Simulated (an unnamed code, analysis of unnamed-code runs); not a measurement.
# Si3N4 (hole on N): energy with the carrier kept on the first site against fraction of the hop, fitted and tested on a withheld row

System: Si3N4 (hole on N), 24 Si and 32 N in the cell. Cell as run: a = 7.624, b = 7.624, c = 11.641 Å, angles 90.0, 90.0, 120.0°, 56 atoms. From the study “Moving an added hole between N sites in Si3N4 (P6_3/m)”.

Method: energies of the points on the straight line between the two relaxed structures, PBEsol+U (N p 7.0 eV); PAW set soft_1 (analysis of the unnamed code runs 0.2.0). Settings shared by all rows: cutoff 420 eV, 1×1×1 k-mesh, smearing width 0.01 eV. The cell carries charge +1 in a uniform background. A straight line need not be the lowest path, so the true barrier at this U can be lower, or higher if the ends can still break their symmetry; the top can also fall between the computed points, which would raise it. Keep in mind: sampling at the zone centre alone can move energies of charged and open-shell states by tenths of an eV or more in cells of this size; the images are only 7.6 Å apart; gap and trapping depend on the U chosen (N p 7.0 eV).

Atoms on the straight line between the two relaxed structures; the second site's minimum lies at -0.437 eV.

Computed values, one withheld:

```csv
fraction of the hop,energy with the carrier kept on the first site (eV)
0,0.0000
0.125,0.0265
0.25,0.1050
0.375,0.2342
0.5,0.4127
0.625,?
```

Q: Choose a law, fit it, and give the withheld energy with the carrier kept on the first site (fraction of the hop = 0.625).

**Law.** A carrier kept on its first site sees a nearly harmonic surface as the atoms move towards the structure of the second site, so its energy rises as λ x² from the minimum, with a cubic term for anharmonicity. In symbols, E = c2 x² + c3 x³, with energy with the carrier kept on the first site in eV.

**Fit.** Least squares on 4 rows gives c2 = 1.70937 and c3 = -0.117142.

```csv
fraction of the hop,computed,fit,computed − fit
0.125,0.0265,0.02648,0.00002
0.25,0.1050,0.10501,-0.00001
0.375,0.2342,0.23420,0.00000
0.5,0.4127,0.41270,0.00000
```

Carried on to x = 1 the fit gives c2 + c3 = 1.59 eV, an estimate of the reorganisation energy beyond the rows computed; at x = 1/2 it gives 0.413 eV.

**Prediction.** At fraction of the hop = 0.625 the law predicts 0.63912 eV. The computed value is 0.6382 eV, 0.00092 below the prediction (0.1 % of it). The row lies beyond the fitted rows, so this is an extrapolation. The miss is 89 times the rms residual of the fit, 0.00001.

Measured cost of this study's runs, whether or not they are used above (unnamed code, Si3N4, 56 atoms, k-mesh 1×1×1, cutoff 420 eV), all on 4 threads of Arm Neoverse V2, shared host:

| run | level | charge | runs | wall time |
| --- | --- | --- | --- | --- |
| relaxation of atoms | PBEsol+U | 0 | 1 | 13 s |
| relaxation of atoms | PBEsol+U, spin-polarised | +1 | 2 | 21 to 23 s each |
| SCF, from a saved state | PBEsol+U, spin-polarised | +1 | 10 | 6.3 to 8.4 s each |
| SCF | PBEsol+U, spin-polarised | +1 | 1 | 7.9 s |

Each time is that of one step. Some steps read the files of earlier runs, which need not all be listed here.

[Logs are printed without paths, hosts, clocks, repeated set-up lines and the standing remarks that a program may print on its own settings, such as how far it seeks lower states.]

[Hosts, paths, dates, database ids (printed as entryN), source tags and the programs' standing remarks are cut or masked in the printed files.]
